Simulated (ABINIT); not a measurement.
# Beyond one shot: WN2 (P-6m2), part 2 of 2

Aim: iterate the self-energy on WN2 (P-6m2) and follow the gap from cycle to cycle.

ABINIT 10.8.3; LDA and many-body steps on it, plane waves. Known limits of the many-body steps: not at the basis limit; no spin-orbit coupling; coarse k mesh.

So far. Step 5 (evGW0, cycle 1): Against G0W0 in ABINIT (3×3×4 mesh, 31 bands, screening to 106.1 eV, Godby-Needs plasmon pole), the gap moves by +0.085 eV. This first cycle still uses the starting levels; it takes the full correction, at all points of the mesh, and its linearised value is 1.725 eV. Step 6 (evGW0, cycle 2): Against the cycle before, the gap moves by −0.071 eV.

### Step 7. evGW0, cycle 3

Level of this step: evGW0 on LDA, plane waves, norm-conserving pseudopotentials (ABINIT).

Input file run.abi:

```
acell 3*1.0 Angstrom
rprim 
  2.916411721865 -0.000000000017 0.000000000000
  -1.458205860918 2.525686639039 0.000000000000
  0.000000000000 0.000000000000 3.901108730000
ntypat 2
znucl 74 7
natom 3
typat 1 2 2
xred 
  0.666666666667 0.333333333333 0.500000000000
  0.000000000000 -0.000000000000 0.818249040000
  0.000000000000 -0.000000000000 0.181750960000
pp_dirpath "pseudos"
pseudos "W.upf, N.upf"
ecut 36
ngkpt 3 3 4
nshiftk 1
shiftk 0 0 0
kptopt 1
chksymbreak 0
istwfk *1
occopt 1
irdwfk 1
optdriver 4
nband 31
gwcalctyp 10
ecutsigx 36
symsigma 1
nkptgw 9
kptgw 
  0.0000000000 0.0000000000 0.0000000000
  0.3333333333 0.0000000000 0.0000000000
  0.3333333333 0.3333333333 0.0000000000
  0.0000000000 0.0000000000 0.2500000000
  0.3333333333 0.0000000000 0.2500000000
  0.3333333333 0.3333333333 0.2500000000
  0.0000000000 0.0000000000 0.5000000000
  0.3333333333 0.0000000000 0.5000000000
  0.3333333333 0.3333333333 0.5000000000
bdgw 
  6 17
  6 17
  6 17
  6 17
  6 17
  6 17
  6 17
  6 17
  6 17
ecuteps 3.9
irdscr 1
ppmodel 1
irdqps 1
indata_prefix "in"
outdata_prefix "out"
tmpdata_prefix "tmp"
```

On the command line:

```
> OMP_NUM_THREADS=1 mpirun -n 4 abinit run.abi > log
```

Numbers of over 12 decimals in the logs are rounded to 6 here.

The program printed:

```text
.Version 10.8.3 of ABINIT. v10.8.2 released Aug 2026.

 Symmetries : space group P-6 m 2 (#187); Bravais hP (primitive hexag.)
[... echo of the input left out ...]
== DATASET  1 ==================================================================
-   mpi_nproc: 4, omp_nthreads: 1 (-1 if OMP is not activated)

--- !DatasetInfo
iteration_state: {dtset: 1, }
dimensions: {natom: 3, nkpt: 9, mband: 31, nsppol: 1, nspinor: 1, nspden: 1, mpw: 2041, }
cutoff_energies: {ecut:  36.0, pawecutdg:  -1.0, }
[...]
.  kptgw no:  3; Maximum DeltaE = (   0.001  -0.000) for band index: 12
[...]
.  kptgw no:  8; Maximum DeltaE = (   0.002   0.000) for band index:  1
.  kptgw no:  9; Maximum DeltaE = (  -0.000   0.000) for band index: 12

== END DATASET(S) ==============================================================
================================================================================

 -outvars: echo values of variables after computation  --------
           etotal      0.0000000000E+00
            nband          31
             nkpt           9
          spgroup         187
 [... the other variables as echoed above ...]

 Calculation completed.
```

Wall time 9.6 s (4 MPI ranks of Arm Neoverse V1, shared host); peak memory 0.58 GiB.

This step gave:

```yaml
quasiparticle_gap_on_the_mesh: 1.747 eV
gap_of_the_density_functional_on_the_mesh: 1.260 eV
k_of_the_valence_top: 0.3333, 0.3333, 0.5
k_of_the_conduction_bottom: 0.3333, 0.3333, 0
least_direct_quasiparticle_gap_on_the_computed_points: 2.049 eV
```

Against the cycle before, the gap moves by +0.008 eV.

### Step 8. Screening, 3×3×4 mesh, 31 bands, screening to 106.1 eV

This step: RPA screening on LDA, plane waves, norm-conserving pseudopotentials.

Input file run.abi:

```
acell 3*1.0 Angstrom
rprim 
  2.916411721865 -0.000000000017 0.000000000000
  -1.458205860918 2.525686639039 0.000000000000
  0.000000000000 0.000000000000 3.901108730000
ntypat 2
znucl 74 7
natom 3
typat 1 2 2
xred 
  0.666666666667 0.333333333333 0.500000000000
  0.000000000000 -0.000000000000 0.818249040000
  0.000000000000 -0.000000000000 0.181750960000
pp_dirpath "pseudos"
pseudos "W.upf, N.upf"
ecut 36
ngkpt 3 3 4
nshiftk 1
shiftk 0 0 0
kptopt 1
chksymbreak 0
istwfk *1
occopt 1
irdwfk 1
optdriver 3
nband 31
ecuteps 3.9
inclvkb 2
awtr 1
symchi 1
gwcalctyp 10
mbpt_sciss 0.788 eV
nqptdm 1
qptdm 
  0 0 0
indata_prefix "in"
outdata_prefix "out"
tmpdata_prefix "tmp"
```

The program printed:

```text
.Version 10.8.3 of ABINIT. v10.8.2 released Aug 2026.

 Symmetries : space group P-6 m 2 (#187); Bravais hP (primitive hexag.)
[... echo of the input left out ...]
== DATASET  1 ==================================================================
-   mpi_nproc: 4, omp_nthreads: 1 (-1 if OMP is not activated)

--- !DatasetInfo
iteration_state: {dtset: 1, }
dimensions: {natom: 3, nkpt: 9, mband: 31, nsppol: 1, nspinor: 1, nspden: 1, mpw: 2041, }
cutoff_energies: {ecut:  36.0, pawecutdg:  -1.0, }
electrons: {nelect:   2.40000000E+01, charge:   0.00000000E+00, occopt:   1.00000000E+00, tsmear:   1.00000000E-02, }

 SCREENING: Calculation of the susceptibility and dielectric matrices

 Based on a program developped by R.W. Godby, V. Olevano, G. Onida, and L. Reining.
 Incorporated in ABINIT by V. Olevano, G.-M. Rignanese, and M. Torrent.
.Using double precision arithmetic ; gwpc =  8

[... cell and pseudopotentials left out ...]
--------------------------------------------------------------------------------

 ==== K-mesh for the wavefunctions ====
 Number of points in the irreducible wedge :     9
[... list of points left out ...]
 Together with 12 symmetry operations and time-reversal symmetry
 yields    36 points in the full Brillouin Zone.

 ==== Q-mesh for the screening function ====
 Number of points in the irreducible wedge :     9
[... list of points left out ...]
 Together with 12 symmetry operations and time-reversal symmetry
 yields    36 points in the full Brillouin Zone.

 setmesh: FFT mesh size selected  =    18x   18x   27
          total number of points  =         8748

 vcoul_init : cutoff-mode = AUXILIARY_FUNCTION
 q-points for optical limit:   1
     1)      0.000010    0.000020    0.000030

 Dielectric matrix will be calculated only for some
 selected q points provided by the user through the input variables
 nqptdm and qptdm

- screening: taking advantage of time-reversal symmetry
- Maximum band index for partially occupied states nbvw = 12
- Remaining bands to be divided among processors   nbcw = 19
- Number of bands treated by each node ~4

 rdqps: reading QP wavefunctions of the previous step
        looking for file in_QPS
 file not found, 1st iteration initialized with KS eigenelements

 screening : performing a first self-consistency
 update of the energies in W by a scissor operator
 applying a scissor operator of [eV] :   0.788

 Number of electrons calculated from density =   24.0000; Expected =   24.0000
 average of density, n =  0.123765
 r_s =    1.2448
 omega_plasma =   33.9355 [eV]

 calculating chi0 at frequencies [eV] :
  1    0.000000E+00    0.000000E+00
  2    0.000000E+00    3.393554E+01

--------------------------------------------------------------------------------
  q-point number  1        q = ( 0.000000, 0.000000, 0.000000) [r.l.u.]
--------------------------------------------------------------------------------
[... chi0 elements left out ...]
 For q-point:  0.000010 0.000020 0.000030
  dielectric constant =  14.4984
  dielectric constant without local fields =  15.4279

  Average fulfillment of the sum rule on Im[epsilon] for q-point    1 :     40.19  [%]
[... wings left out ...]
== END DATASET(S) ==============================================================
================================================================================

 -outvars: echo values of variables after computation  --------
           etotal      0.0000000000E+00
            nband          31
             nkpt           9
          spgroup         187
 [... the other variables as echoed above ...]

 Calculation completed.
```

Elapsed: 3 s, on 4 MPI ranks; peak memory 0.31 GiB.

This step gave:

```yaml
eps_infinity_with_local_fields_on_this_mesh_along_the_program_s_q_direction: 14.50
the_same_without_local_fields: 15.43
plasma_frequency: 33.94 eV
plane_waves_in_the_screening_matrix: 73
```

This screening uses the functional's bands under a rigid shift, the mean opening of the cycle before.

### Step 9. Screening, 3×3×4 mesh, 31 bands, screening to 106.1 eV

This step: RPA screening on LDA from quasiparticle energies, plane waves, norm-conserving pseudopotentials.

run.abi, as its differences from that of step 8:

```diff
@@ -30,7 +30,14 @@
 symchi 1
+irdqps 1
 gwcalctyp 10
-mbpt_sciss 0.788 eV
-nqptdm 1
+nqptdm 8
 qptdm 
-  0 0 0
+  0.3333333333 0.0000000000 0.0000000000
+  0.3333333333 0.3333333333 0.0000000000
+  0.0000000000 0.0000000000 0.2500000000
+  0.3333333333 0.0000000000 0.2500000000
+  0.3333333333 0.3333333333 0.2500000000
+  0.0000000000 0.0000000000 0.5000000000
+  0.3333333333 0.0000000000 0.5000000000
+  0.3333333333 0.3333333333 0.5000000000
 indata_prefix "in"
```

Input file mrgscr.stdin:

```
2
merged
q0_SCR
out_SCR
1
```

On the command line:

```
> OMP_NUM_THREADS=1 mpirun -n 4 abinit run.abi > log; mrgscr < mrgscr.stdin
```

The program printed:

```text
.Version 10.8.3 of ABINIT. v10.8.2 released Aug 2026.

 Symmetries : space group P-6 m 2 (#187); Bravais hP (primitive hexag.)
[... echo of the input left out ...]
== DATASET  1 ==================================================================
-   mpi_nproc: 4, omp_nthreads: 1 (-1 if OMP is not activated)

--- !DatasetInfo
iteration_state: {dtset: 1, }
dimensions: {natom: 3, nkpt: 9, mband: 31, nsppol: 1, nspinor: 1, nspden: 1, mpw: 2041, }
cutoff_energies: {ecut:  36.0, pawecutdg:  -1.0, }
[...]
q-point number  1        q = ( 0.333333, 0.000000, 0.000000) [r.l.u.]
--------------------------------------------------------------------------------
[... chi0 elements left out ...]
  Average fulfillment of the sum rule on Im[epsilon] for q-point    2 :     59.37  [%]

--------------------------------------------------------------------------------
  q-point number  2        q = ( 0.333333, 0.333333, 0.000000) [r.l.u.]
--------------------------------------------------------------------------------
[... chi0 elements left out ...]
  Average fulfillment of the sum rule on Im[epsilon] for q-point    3 :     50.33  [%]

 [... 6 further q-points ...]
```

Elapsed: 3.8 s, on 4 MPI ranks; peak memory 0.39 GiB; 15 s of CPU time.

Numbers from this step:

```yaml
plasma_frequency: 33.94 eV
plane_waves_in_the_screening_matrix: 73
```

This screening reads the quasiparticle levels of the cycle before.

### Step 10. evGW, cycle 1

This step: evGW on LDA, plane waves, norm-conserving pseudopotentials.

run.abi, as its differences from that of step 9:

```diff
@@ -24,12 +24,10 @@
 irdwfk 1
-optdriver 3
+optdriver 4
 nband 31
-ecuteps 3.9
-inclvkb 2
-awtr 1
-symchi 1
-irdqps 1
 gwcalctyp 10
-nqptdm 8
-qptdm 
+ecutsigx 36
+symsigma 1
+nkptgw 9
+kptgw 
+  0.0000000000 0.0000000000 0.0000000000
   0.3333333333 0.0000000000 0.0000000000
@@ -42,2 +40,16 @@
   0.3333333333 0.3333333333 0.5000000000
+bdgw 
+  6 17
+  6 17
+  6 17
+  6 17
+  6 17
+  6 17
+  6 17
+  6 17
+  6 17
+ecuteps 3.9
+irdscr 1
+ppmodel 1
+irdqps 1
 indata_prefix "in"
```

On the command line:

```
> OMP_NUM_THREADS=1 mpirun -n 4 abinit run.abi > log
```

The program printed:

```text
.Version 10.8.3 of ABINIT. v10.8.2 released Aug 2026.

 Symmetries : space group P-6 m 2 (#187); Bravais hP (primitive hexag.)
[... echo of the input left out ...]
== DATASET  1 ==================================================================
-   mpi_nproc: 4, omp_nthreads: 1 (-1 if OMP is not activated)

--- !DatasetInfo
iteration_state: {dtset: 1, }
dimensions: {natom: 3, nkpt: 9, mband: 31, nsppol: 1, nspinor: 1, nspden: 1, mpw: 2041, }
cutoff_energies: {ecut:  36.0, pawecutdg:  -1.0, }
[...]
.  kptgw no:  3; Maximum DeltaE = (   0.063   0.000) for band index:  3
[...]
.  kptgw no:  8; Maximum DeltaE = (   0.049   0.000) for band index:  1
.  kptgw no:  9; Maximum DeltaE = (  -0.024   0.000) for band index: 12

== END DATASET(S) ==============================================================
================================================================================

 -outvars: echo values of variables after computation  --------
           etotal      0.0000000000E+00
            nband          31
             nkpt           9
          spgroup         187
 [... the other variables as echoed above ...]

 Calculation completed.
```

Elapsed: 9.5 s, on 4 MPI ranks; peak memory 0.58 GiB; 38 s of CPU time.

Numbers from this step:

```
quasiparticle gap on the mesh                         : 1.815 eV
gap of the density functional on the mesh             : 1.260 eV
k of the valence top                                  : 0.3333, 0.3333, 0.5
k of the conduction bottom                            : 0.3333, 0.3333, 0
least direct quasiparticle gap on the computed points : 2.135 eV
```

Against G0W0 in ABINIT (3×3×4 mesh, 31 bands, screening to 106.1 eV, Godby-Needs plasmon pole), the gap moves by +0.090 eV.

### Step 11. Screening, 3×3×4 mesh, 31 bands, screening to 106.1 eV

This step: RPA screening on LDA, plane waves, norm-conserving pseudopotentials.

Input file run.abi:

```
acell 3*1.0 Angstrom
rprim 
  2.916411721865 -0.000000000017 0.000000000000
  -1.458205860918 2.525686639039 0.000000000000
  0.000000000000 0.000000000000 3.901108730000
ntypat 2
znucl 74 7
natom 3
typat 1 2 2
xred 
  0.666666666667 0.333333333333 0.500000000000
  0.000000000000 -0.000000000000 0.818249040000
  0.000000000000 -0.000000000000 0.181750960000
pp_dirpath "pseudos"
pseudos "W.upf, N.upf"
ecut 36
ngkpt 3 3 4
nshiftk 1
shiftk 0 0 0
kptopt 1
chksymbreak 0
istwfk *1
occopt 1
irdwfk 1
optdriver 3
nband 31
ecuteps 3.9
inclvkb 2
awtr 1
symchi 1
gwcalctyp 10
mbpt_sciss 0.877 eV
nqptdm 1
qptdm 
  0 0 0
indata_prefix "in"
outdata_prefix "out"
tmpdata_prefix "tmp"
```

The program printed:

```text
.Version 10.8.3 of ABINIT. v10.8.2 released Aug 2026.

 Symmetries : space group P-6 m 2 (#187); Bravais hP (primitive hexag.)
[... echo of the input left out ...]
== DATASET  1 ==================================================================
-   mpi_nproc: 4, omp_nthreads: 1 (-1 if OMP is not activated)

--- !DatasetInfo
iteration_state: {dtset: 1, }
dimensions: {natom: 3, nkpt: 9, mband: 31, nsppol: 1, nspinor: 1, nspden: 1, mpw: 2041, }
cutoff_energies: {ecut:  36.0, pawecutdg:  -1.0, }
[...]
[... chi0 elements left out ...]
 For q-point:  0.000010 0.000020 0.000030
  dielectric constant =  14.2577
  dielectric constant without local fields =  15.1567

  Average fulfillment of the sum rule on Im[epsilon] for q-point    1 :     40.34  [%]
[... wings left out ...]
== END DATASET(S) ==============================================================
================================================================================

 -outvars: echo values of variables after computation  --------
           etotal      0.0000000000E+00
            nband          31
             nkpt           9
          spgroup         187
 [... the other variables as echoed above ...]

 Calculation completed.
```

Run time: 3.1 s. Hardware: 4 MPI ranks; peak memory 0.34 GiB.

This step gave:

* ε∞ with local fields, on this mesh, along the program's q direction: 14.26
* the same without local fields: 15.16
* plasma frequency: 33.94 eV
* plane waves in the screening matrix: 73

This screening uses the functional's bands under a rigid shift, the mean opening of the cycle before.

### Step 12. Screening, 3×3×4 mesh, 31 bands, screening to 106.1 eV

This step: RPA screening on LDA from quasiparticle energies, plane waves, norm-conserving pseudopotentials.

run.abi, as its differences from that of step 11:

```diff
@@ -30,7 +30,14 @@
 symchi 1
+irdqps 1
 gwcalctyp 10
-mbpt_sciss 0.877 eV
-nqptdm 1
+nqptdm 8
 qptdm 
-  0 0 0
+  0.3333333333 0.0000000000 0.0000000000
+  0.3333333333 0.3333333333 0.0000000000
+  0.0000000000 0.0000000000 0.2500000000
+  0.3333333333 0.0000000000 0.2500000000
+  0.3333333333 0.3333333333 0.2500000000
+  0.0000000000 0.0000000000 0.5000000000
+  0.3333333333 0.0000000000 0.5000000000
+  0.3333333333 0.3333333333 0.5000000000
 indata_prefix "in"
```

mrgscr.stdin is that of step 9.

On the command line:

```
> OMP_NUM_THREADS=1 mpirun -n 4 abinit run.abi > log; mrgscr < mrgscr.stdin
```

The program printed:

```text
.Version 10.8.3 of ABINIT. v10.8.2 released Aug 2026.

 Symmetries : space group P-6 m 2 (#187); Bravais hP (primitive hexag.)
[... echo of the input left out ...]
== DATASET  1 ==================================================================
-   mpi_nproc: 4, omp_nthreads: 1 (-1 if OMP is not activated)

--- !DatasetInfo
iteration_state: {dtset: 1, }
dimensions: {natom: 3, nkpt: 9, mband: 31, nsppol: 1, nspinor: 1, nspden: 1, mpw: 2041, }
cutoff_energies: {ecut:  36.0, pawecutdg:  -1.0, }
[...]
q-point number  1        q = ( 0.333333, 0.000000, 0.000000) [r.l.u.]
--------------------------------------------------------------------------------
[... chi0 elements left out ...]
  Average fulfillment of the sum rule on Im[epsilon] for q-point    2 :     59.74  [%]

--------------------------------------------------------------------------------
  q-point number  2        q = ( 0.333333, 0.333333, 0.000000) [r.l.u.]
--------------------------------------------------------------------------------
[... chi0 elements left out ...]
  Average fulfillment of the sum rule on Im[epsilon] for q-point    3 :     50.58  [%]

 [... 6 further q-points ...]
```

The job ended after 3.8 s (4 MPI ranks; peak memory 0.39 GiB; 15 s of CPU time).

Numbers from this step:

- plasma frequency: 33.94 eV
- plane waves in the screening matrix: 73

This screening reads the quasiparticle levels of the cycle before.

### Step 13. evGW, cycle 2

This step: evGW on LDA, plane waves, norm-conserving pseudopotentials.

run.abi, as its differences from that of step 12:

```diff
@@ -24,12 +24,10 @@
 irdwfk 1
-optdriver 3
+optdriver 4
 nband 31
-ecuteps 3.9
-inclvkb 2
-awtr 1
-symchi 1
-irdqps 1
 gwcalctyp 10
-nqptdm 8
-qptdm 
+ecutsigx 36
+symsigma 1
+nkptgw 9
+kptgw 
+  0.0000000000 0.0000000000 0.0000000000
   0.3333333333 0.0000000000 0.0000000000
@@ -42,2 +40,16 @@
   0.3333333333 0.3333333333 0.5000000000
+bdgw 
+  6 17
+  6 17
+  6 17
+  6 17
+  6 17
+  6 17
+  6 17
+  6 17
+  6 17
+ecuteps 3.9
+irdscr 1
+ppmodel 1
+irdqps 1
 indata_prefix "in"
```

On the command line:

```
> OMP_NUM_THREADS=1 mpirun -n 4 abinit run.abi > log
```

The program printed:

```text
.Version 10.8.3 of ABINIT. v10.8.2 released Aug 2026.

 Symmetries : space group P-6 m 2 (#187); Bravais hP (primitive hexag.)
[... echo of the input left out ...]
== DATASET  1 ==================================================================
-   mpi_nproc: 4, omp_nthreads: 1 (-1 if OMP is not activated)

--- !DatasetInfo
iteration_state: {dtset: 1, }
dimensions: {natom: 3, nkpt: 9, mband: 31, nsppol: 1, nspinor: 1, nspden: 1, mpw: 2041, }
cutoff_energies: {ecut:  36.0, pawecutdg:  -1.0, }
[...]
.  kptgw no:  3; Maximum DeltaE = (   0.000  -0.000) for band index:  1
[...]
.  kptgw no:  8; Maximum DeltaE = (   0.002  -0.000) for band index:  1
.  kptgw no:  9; Maximum DeltaE = (   0.003  -0.000) for band index:  4

== END DATASET(S) ==============================================================
================================================================================

 -outvars: echo values of variables after computation  --------
           etotal      0.0000000000E+00
            nband          31
             nkpt           9
          spgroup         187
 [... the other variables as echoed above ...]

 Calculation completed.
```

Elapsed: 9.5 s, on 4 MPI ranks; peak memory 0.58 GiB; 38 s of CPU time.

Numbers from this step:

* quasiparticle gap on the mesh: 1.817 eV
* gap of the density functional on the mesh: 1.260 eV
* k of the valence top: 0.3333, 0.3333, 0.5
* k of the conduction bottom: 0.3333, 0.3333, 0
* least direct quasiparticle gap on the computed points: 2.137 eV

Against the cycle before, the gap moves by +0.002 eV.

### Step 14. Side by side

Times are wall times on 4 MPI ranks of Arm Neoverse V1, shared host, good to a factor of about two. A run's time includes the screening step that it read.

```
           run   mesh  bands  screening cutoff (eV)  DFT gap (eV)  gap on the mesh (eV)  direct (eV)  ε∞ used   time
          G0W0  3×3×4     31                  106.1         1.260                 1.725        2.019    17.23  7.4 s
evGW0, cycle 1  3×3×4     31                  106.1         1.260                 1.810        2.091    17.23   14 s
evGW0, cycle 2  3×3×4     31                  106.1         1.260                 1.739        2.046    17.23   14 s
evGW0, cycle 3  3×3×4     31                  106.1         1.260                 1.747        2.049    17.23   14 s
 evGW, cycle 1  3×3×4     31                  106.1         1.260                 1.815        2.135    14.50   16 s
 evGW, cycle 2  3×3×4     31                  106.1         1.260                 1.817        2.137    14.26   16 s
```

### Step 15. Results

```yaml
g0w0: 1.725 eV
evgw0_cycle_1: 1.810 eV
evgw0_cycle_2: 1.739 eV
evgw0_cycle_3: 1.747 eV
evgw_cycle_1: 1.815 eV
evgw_cycle_2: 1.817 eV
known_limits: not at the basis limit; no spin-orbit coupling; coarse k mesh
```

Only the bands that the input lists are updated; the others, empty or deep, keep the functional's energies or take a rigid shift. The evGW loop starts from the last levels of evGW0, so its cycles and time come on top of those. evGW0 ends at 1.75 eV, +0.02 eV from G0W0, after 3 cycles that took 29 s beside the first screening; the last moved the gap by 0.008 eV. evGW ends at 1.82 eV, +0.09 eV from G0W0, after 2 cycles that took 33 s beside the first screening; the last moved the gap by 0.002 eV. The first cycle of evGW0 takes the full correction, without the factor Z, so it overshoots the one-shot value. Bands and cutoff are finite, so the gap is not at the basis limit. The miss can reach some tenths of an eV and take either sign; the mesh is an error of its own. A denser mesh or path gives a starting gap of 1.18 eV: the GW mesh misses a band edge, so its gaps are not the fundamental one. The 3×3×4 mesh is coarse for this cell, which bears on the long-range parts of exchange and screening. In the updated screening the q = 0 part is built from Kohn-Sham bands under a rigid shift, the other q from the quasiparticle levels. The many-body steps are scalar-relativistic: spin-orbit coupling is not in them.

[Paths, hosts, dates, memory and timing lines, banners, echoed tables and standing remarks are left out of the program output.]

[Logs are printed without paths, hosts, clocks, repeated set-up lines and the standing remarks that a program may print on its own settings, such as how far it seeks lower states.]

[Runs of the session that timed out or met a known fault of the program may be left out.]

[Hosts, paths, dates, database ids (printed as entryN), source tags and the programs' standing remarks are cut or masked in the printed files.]

[G0W0 gaps are taken among the corrected bands and points alone; a level outside them can change the order at an edge.]

[Where the unnamed code stands beside ABINIT at settings called matched, ABINIT's density can come from a denser mesh and the files from another edition; pairs whose starting gaps differed by over 0.03 eV were left out, so agreement reads better than it is.]
